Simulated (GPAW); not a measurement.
## Energy-loss spectra of AlP at finite momentum

What would EELS show for AlP at finite q? The cell comes from an older database entry, whose edges can differ from later determinations, mostly by under a per cent.

Program: GPAW 26.7.0. Level of theory: DFT, LDA, plane-wave PAW (GPAW data sets), scalar-relativistic, RPA, finite momentum transfer. Results are calculated unless marked as measured.

The database entry behind the starting cell differs from later determinations by our own check (0.1 to 0.3 % short, probably kX units), so it need not match the best structure at ambient conditions.

## (1) Set-up

It takes space group F-43m (No. 216, cubic). The conventional cell has a = 5.451 Å, b = 5.451 Å, c = 5.451 Å, α = 90.00°, β = 90.00°, γ = 90.00°. Nearest to P lie 4 Al at 2.36 Å. Al has 4 P at 2.36 Å nearest. Farther neighbours are not listed.

## (2) Ground state

The self-consistent density comes first; it also tells whether there is a gap, which decides the occupations and the need for a Drude term.

This step: DFT, LDA, plane-wave PAW (GPAW data sets), scalar-relativistic, ground state (GPAW 26.7.0).

gs.py

```python
from ase import Atoms
from ase.dft.bandgap import bandgap
from gpaw import GPAW, PW, FermiDirac

atoms = Atoms(['P', 'Al'],
              cell=[[0.000000000000, 2.725500000000, 2.725500000000],
                    [2.725500000000, 0.000000000000, 2.725500000000],
                    [2.725500000000, 2.725500000000, 0.000000000000]],
              scaled_positions=[[0.750000000000, 0.750000000000, 0.750000000000],
                                [0.000000000000, 0.000000000000, 0.000000000000]],
              pbc=[True, True, True])
atoms.calc = GPAW(mode=PW(450), xc='LDA', kpts={'size': (7, 7, 7), 'gamma': True},
                  occupations=FermiDirac(0.05), maxiter=150, txt='gs.txt')
print('energy (eV)', atoms.get_potential_energy())
print('Fermi level (eV)', atoms.calc.get_fermi_level())
print('valence electrons', atoms.calc.get_number_of_electrons())
print('gap (eV)', bandgap(atoms.calc, output=None)[0])
print('direct gap (eV)', bandgap(atoms.calc, direct=True, output=None)[0])
atoms.calc.write('gs.gpw')
```

On the command line:

```bash
$ OMP_NUM_THREADS=1 python gs.py
```

Numbers of over 12 decimals in the logs are rounded to 6 here.

The log of the run:

```text
__  _  _
 | _ |_)|_||  |
 |__||  | ||/\| - 26.7.0

Versions:
  Python: 3.12.14
  ASE:    3.29.0
  Numpy:  2.5.5
  Scipy:  1.18.1
  Libxc:  7.0.0

Input parameters:
  mode=PW(ecut=450.000000),
  kpts=MonkhorstPack(size=(7, 7, 7), gamma=True),
  maxiter=150,
  occupations=Occupations(name='fermi-dirac', width=0.05, fixmagmom=False),
  xc=XC(name='LDA')

Diagonalizing LCAO Hamiltonian
Converting LCAO to pw mode

[...]
|          6 |         8.601 |     0.000 |
|          7 |         8.601 |     0.000 |

Gap: 1.566 eV
Transition (v -> c):
  (s=0, k=0, n=3, [0.00, 0.00, 0.00]) -> (s=0, k=16, n=4, [0.43, 0.43, 0.00])
Direct/indirect transitions are different
Direct gap: 3.155 eV
Transition at: (s=0, k=0, n=3, [0.00, 0.00, 0.00])

--- standard output ---
energy (eV) -11.386493
Fermi level (eV) 4.891255
valence electrons 8.0
gap (eV) 1.565658
direct gap (eV) 3.155041
[key lines of the parts left out:]
Converged in 8 steps
Free energy:     -11.386493
dipole moment: (-6.440990, -6.440990, -6.440990)  # |e|*Ang
```

Wall time 3.7 s (1 thread of Arm Neoverse V1, shared host); peak memory 0.12 GiB.

Read-outs, printed or worked out from the files:

| Item | Value |
| --- | --- |
| energy | -11.39 eV |
| Fermi energy | 4.891 eV |
| gap on the k-mesh | 1.566 eV |
| direct gap on the mesh | 3.155 eV |
| electrons | 8 |

There is a gap, 1.57 eV on this mesh (points off the mesh can give less).

## (3) Bands for the response

The response needs many more empty bands than the density does.

This step: DFT, LDA, plane-wave PAW (GPAW data sets), scalar-relativistic, bands at fixed density (GPAW 26.7.0).

nscf.py

```python
from ase.dft.bandgap import bandgap
from gpaw import GPAW, FermiDirac

calc = GPAW('gs.gpw').fixed_density(kpts={'size': (16, 16, 16), 'gamma': True}, nbands=32, convergence={'bands': 26},
                                    occupations=FermiDirac(0.001), txt='nscf.txt')
print('gap (eV)', bandgap(calc, output=None)[0])
print('direct gap (eV)', bandgap(calc, direct=True, output=None)[0])
print('top band over the Fermi level (eV)', min(calc.get_eigenvalues(kpt=k)[25] for k in range(len(calc.get_ibz_k_points()))) - calc.get_fermi_level())
calc.write('full.gpw', mode='all')
```

On the command line:

```bash
$ OMP_NUM_THREADS=1 python nscf.py
```

The log of the run:

```text
Diagonalizing LCAO Hamiltonian
Converting LCAO to pw mode
convergence criteria:
- Maximum integral of absolute [eigenst]ate change: 4e-08 eV^2 / valence electron
maximum number of iterations: 150

SCF iterations
|iter     |      energy | eigst |  dens |
|iter:   1||             | +3.43 |       |
|iter:   2||             | +1.68 |       |
|iter:   3||             | -0.48 |       |
[...]
|iter:   7||             | -6.26 |       |
|iter:   8||             | -7.22 |       |
|iter:   9||             | -7.80c|       |
SCF steps: 9
  __  _  _
 | _ |_)|_||  |
 |__||  | ||/\| - 26.7.0

Versions:
  Python: 3.12.14
  ASE:    3.29.0
  Numpy:  2.5.5
  Scipy:  1.18.1
  Libxc:  7.0.0

Input parameters:
  mode=PW(ecut=450.000000),
  convergence={'bands': 26},
  gpts=array([20, 20, 20]),
  kpts=MonkhorstPack(size=(16, 16, 16), gamma=True),
  maxiter=150,
  nbands=32,
  occupations=Occupations(name='fermi-dirac', width=0.001, fixmagmom=False),
  parallel={},
  xc=XC(name='LDA')

--- standard output ---
gap (eV) 1.435707
direct gap (eV) 3.155041
top band over the Fermi level (eV) 28.230772
```

Elapsed: 57 s, on 1 thread; peak memory 0.22 GiB.

Numbers from this step:

```
gap on the k-mesh : 1.436 eV
```

## (4) Loss at finite momentum

The inverse dielectric function at finite momentum is what electrons and inelastic X-rays measure.

This step: DFT, LDA, plane-wave PAW (GPAW data sets), scalar-relativistic, RPA, finite momentum transfer (GPAW 26.7.0).

eels.py

```python
import numpy as np
from gpaw.response.df import DielectricFunction

df = DielectricFunction('full.gpw', frequencies={'type': 'nonlinear', 'domega0': 0.03, 'omega2': 8},
                        ecut=50,
                        eta=0.15,
                        nbands=26,
                        txt='df.txt')
for i, q_c in enumerate([[0.0000000000, 0.0000000000, 0.0625000000], [0.0000000000, 0.0000000000, 0.1250000000], [0.0000000000, 0.0000000000, 0.1875000000], [0.0000000000, 0.0000000000, 0.3750000000], [0.0000000000, 0.0000000000, 0.5000000000]]):
    df.get_eels_spectrum(xc='RPA', q_c=np.array(q_c), filename=f'eels_{i}.csv')
```

On the command line:

```bash
$ OMP_NUM_THREADS=1 python eels.py
```

The log of the run:

```text
Using integrator: PointIntegrator
NonLinearFrequencyDescriptor(from 0.000 to 45.181 eV, 452 points)
Nonperiodic BCs:  [False False False]
Using integrator: PointIntegrator
NonLinearFrequencyDescriptor(from 0.000 to 45.181 eV, 452 points)
Nonperiodic BCs:  [False False False]

Calculating chi0 body with:
    Ground state adapter containing:
    Number of spins: 1
    Number of kpoints: 4096
    Number of irreducible kpoints: 145
    Number of completely occupied states: 4
    Number of partially occupied states: 4

    Linear response parametrization:
    q_c: [0.0, 0.0, 0.0625]
    Number of frequency points: 452
    Planewave cutoff: 50.0
    Number of bands: 26
    Number of planewaves: 27
    Broadening (eta): 0.15

Integrating chi0 body.

Symmetries of q_c:
    Direct symmetries (Uq -> q): 6
    Indirect symmetries (TUq -> q): 0
In total 6 allowed symmetries.

816 groups of equivalent kpoints. 80.078125% reduction.

Integral kind: spectral function
```

Elapsed: 62 s, on 1 thread; peak memory 0.23 GiB.

Numbers from this step:

| Property | Result |
| --- | --- |
| centre of weight of the strongest loss peak in the window | 16.76 eV |

The momentum lies along (0.58, 0.58, -0.58); shown as far as the bands summed reach, 28 eV. Loss function −Im 1/ε(q,E) against energy loss; read off at these points:

| energy loss (eV) | q = 0.12 Å⁻¹ | q = 0.25 Å⁻¹ | q = 0.37 Å⁻¹ | q = 0.75 Å⁻¹ | q = 1.00 Å⁻¹ |
| --- | --- | --- | --- | --- | --- |
| 0.0 | 0 | 0 | 0 | 0 | 0 |
| 1.0 | 0.00142 | 0.00136 | 0.00128 | 0.00100 | 8.4e-4 |
| 2.0 | 0.00312 | 0.00298 | 0.00281 | 0.00227 | 0.00190 |
| 3.0 | 0.00608 | 0.00571 | 0.00619 | 0.00697 | 0.00545 |
| 4.0 | 0.0302 | 0.0284 | 0.0223 | 0.0158 | 0.0121 |
| 5.0 | 0.0714 | 0.0585 | 0.0470 | 0.0295 | 0.0225 |
| 6.0 | 0.0923 | 0.0895 | 0.0771 | 0.0507 | 0.0482 |
| 7.0 | 0.134 | 0.117 | 0.115 | 0.0839 | 0.0725 |
| 8.0 | 0.187 | 0.191 | 0.153 | 0.132 | 0.126 |
| 9.0 | 0.233 | 0.219 | 0.233 | 0.161 | 0.163 |
| 10.0 | 0.304 | 0.298 | 0.251 | 0.216 | 0.198 |
| 11.0 | 0.366 | 0.380 | 0.355 | 0.293 | 0.253 |
| 12.0 | 0.527 | 0.528 | 0.523 | 0.390 | 0.329 |
| 13.0 | 0.770 | 0.769 | 0.768 | 0.609 | 0.436 |
| 14.0 | 1.44 | 1.25 | 1.16 | 0.877 | 0.520 |
| 15.0 | 2.48 | 2.21 | 1.89 | 0.924 | 0.643 |
| 16.0 | 3.14 | 2.93 | 2.55 | 1.31 | 0.873 |
| 17.0 | 3.06 | 3.07 | 2.98 | 1.70 | 1.15 |
| 17.3 | 3.22 | 3.24 | 3.20 | 1.87 | 1.22 |
| 18.0 | 2.57 | 2.75 | 2.83 | 2.30 | 1.35 |
| 18.7 | 2.40 | 2.38 | 2.55 | 2.48 | 1.62 |
| 19.0 | 2.00 | 2.07 | 2.24 | 2.44 | 1.64 |
| 20.0 | 1.18 | 1.26 | 1.43 | 2.27 | 1.96 |
| 21.0 | 0.703 | 0.748 | 0.889 | 1.74 | 2.10 |
| 22.0 | 0.517 | 0.569 | 0.656 | 1.25 | 1.87 |
| 23.0 | 0.382 | 0.411 | 0.478 | 0.859 | 1.36 |
| 24.0 | 0.271 | 0.313 | 0.355 | 0.527 | 0.844 |
| 25.0 | 0.268 | 0.273 | 0.277 | 0.362 | 0.601 |
| 26.0 | 0.261 | 0.256 | 0.246 | 0.284 | 0.458 |
| 27.0 | 0.181 | 0.181 | 0.175 | 0.193 | 0.292 |
| 28.0 | 0.164 | 0.137 | 0.123 | 0.144 | 0.208 |

The loss function −Im 1/ε(q,E) (q = 0.12 Å⁻¹) has its highest peak at 17.3 eV.

## (5) Another setting tried

In this try the input is made faulty on purpose, to show what that does.

eels.py

```python
import numpy as np
from gpaw.response.df import DielectricFunction

df = DielectricFunction('full.gpw', frequencies={'type': 'nonlinear', 'domega0': 0.03, 'omega2': 8},
                        ecut=50,
                        eta=0.15,
                        nbands=26,
                        txt='df.txt')
for i, q_c in enumerate([[0.0137000000, 0.0000000000, 0.0000000000]]):
    df.get_eels_spectrum(xc='RPA', q_c=np.array(q_c), filename=f'eels_{i}.csv')
```

On the command line:

```bash
$ OMP_NUM_THREADS=1 python eels.py
```

The log of the run:

```text
Using integrator: PointIntegrator
NonLinearFrequencyDescriptor(from 0.000 to 45.181 eV, 452 points)
Nonperiodic BCs:  [False False False]
Using integrator: PointIntegrator
NonLinearFrequencyDescriptor(from 0.000 to 45.181 eV, 452 points)
Nonperiodic BCs:  [False False False]

Calculating chi0 body with:
    Ground state adapter containing:
    Number of spins: 1
    Number of kpoints: 4096
    Number of irreducible kpoints: 145
    Number of completely occupied states: 4
    Number of partially occupied states: 4

    Linear response parametrization:
    q_c: [0.0137, 0.0, 0.0]
    Number of frequency points: 452
    Planewave cutoff: 50.0
    Number of bands: 26
    Number of planewaves: 27
    Broadening (eta): 0.15

Integrating chi0 body.

Symmetries of q_c:
    Direct symmetries (Uq -> q): 6
    Indirect symmetries (TUq -> q): 0
In total 6 allowed symmetries.

816 groups of equivalent kpoints. 80.078125% reduction.

Integral kind: spectral function

--- standard output ---
[traceback left out]
ValueError: Requested k-point is not on the grid. Please check that your q-points of interest are commensurate with the k-point grid.
```

Elapsed: 2 s, on 1 thread; peak memory 0.2 GiB.

The program refused the input before any cycle.

The program's message: “ValueError: Requested k-point is not on the grid. Please check that your q-points of interest are commensurate with the k-point grid.”

The fault put into the input: a momentum transfer that is no difference of mesh points.

The cure is to go back to the base run's input.

## (6) Outcome

```yaml
centre_of_weight_of_the_strongest_loss_peak_in_the_window: 16.8 eV
```

**Reading.** At q = 0.12 Å⁻¹ the loss function has distinct maxima near 17.3 eV. Loss at finite momentum: the centre of weight of the main loss peak, taken over the points above half height, moves from 16.8 eV at q = 0.12 Å⁻¹ to 20.5 eV at 1.00 Å⁻¹. Heights and fine structure depend on the k-mesh and the broadening typed. The window ends at 28 eV, and stronger loss can lie above it. Excitons are missing, and the LDA gap sets the onset of loss too low as a rule.

[Machine, clock and banner lines and Python warnings are left out of the logs.]

[Logs are printed without paths, hosts, clocks, repeated set-up lines and the standing remarks that a program may print on its own settings, such as how far it seeks lower states.]

[Hosts, paths, dates, database ids (printed as entryN), source tags and the programs' standing remarks are cut or masked in the printed files.]
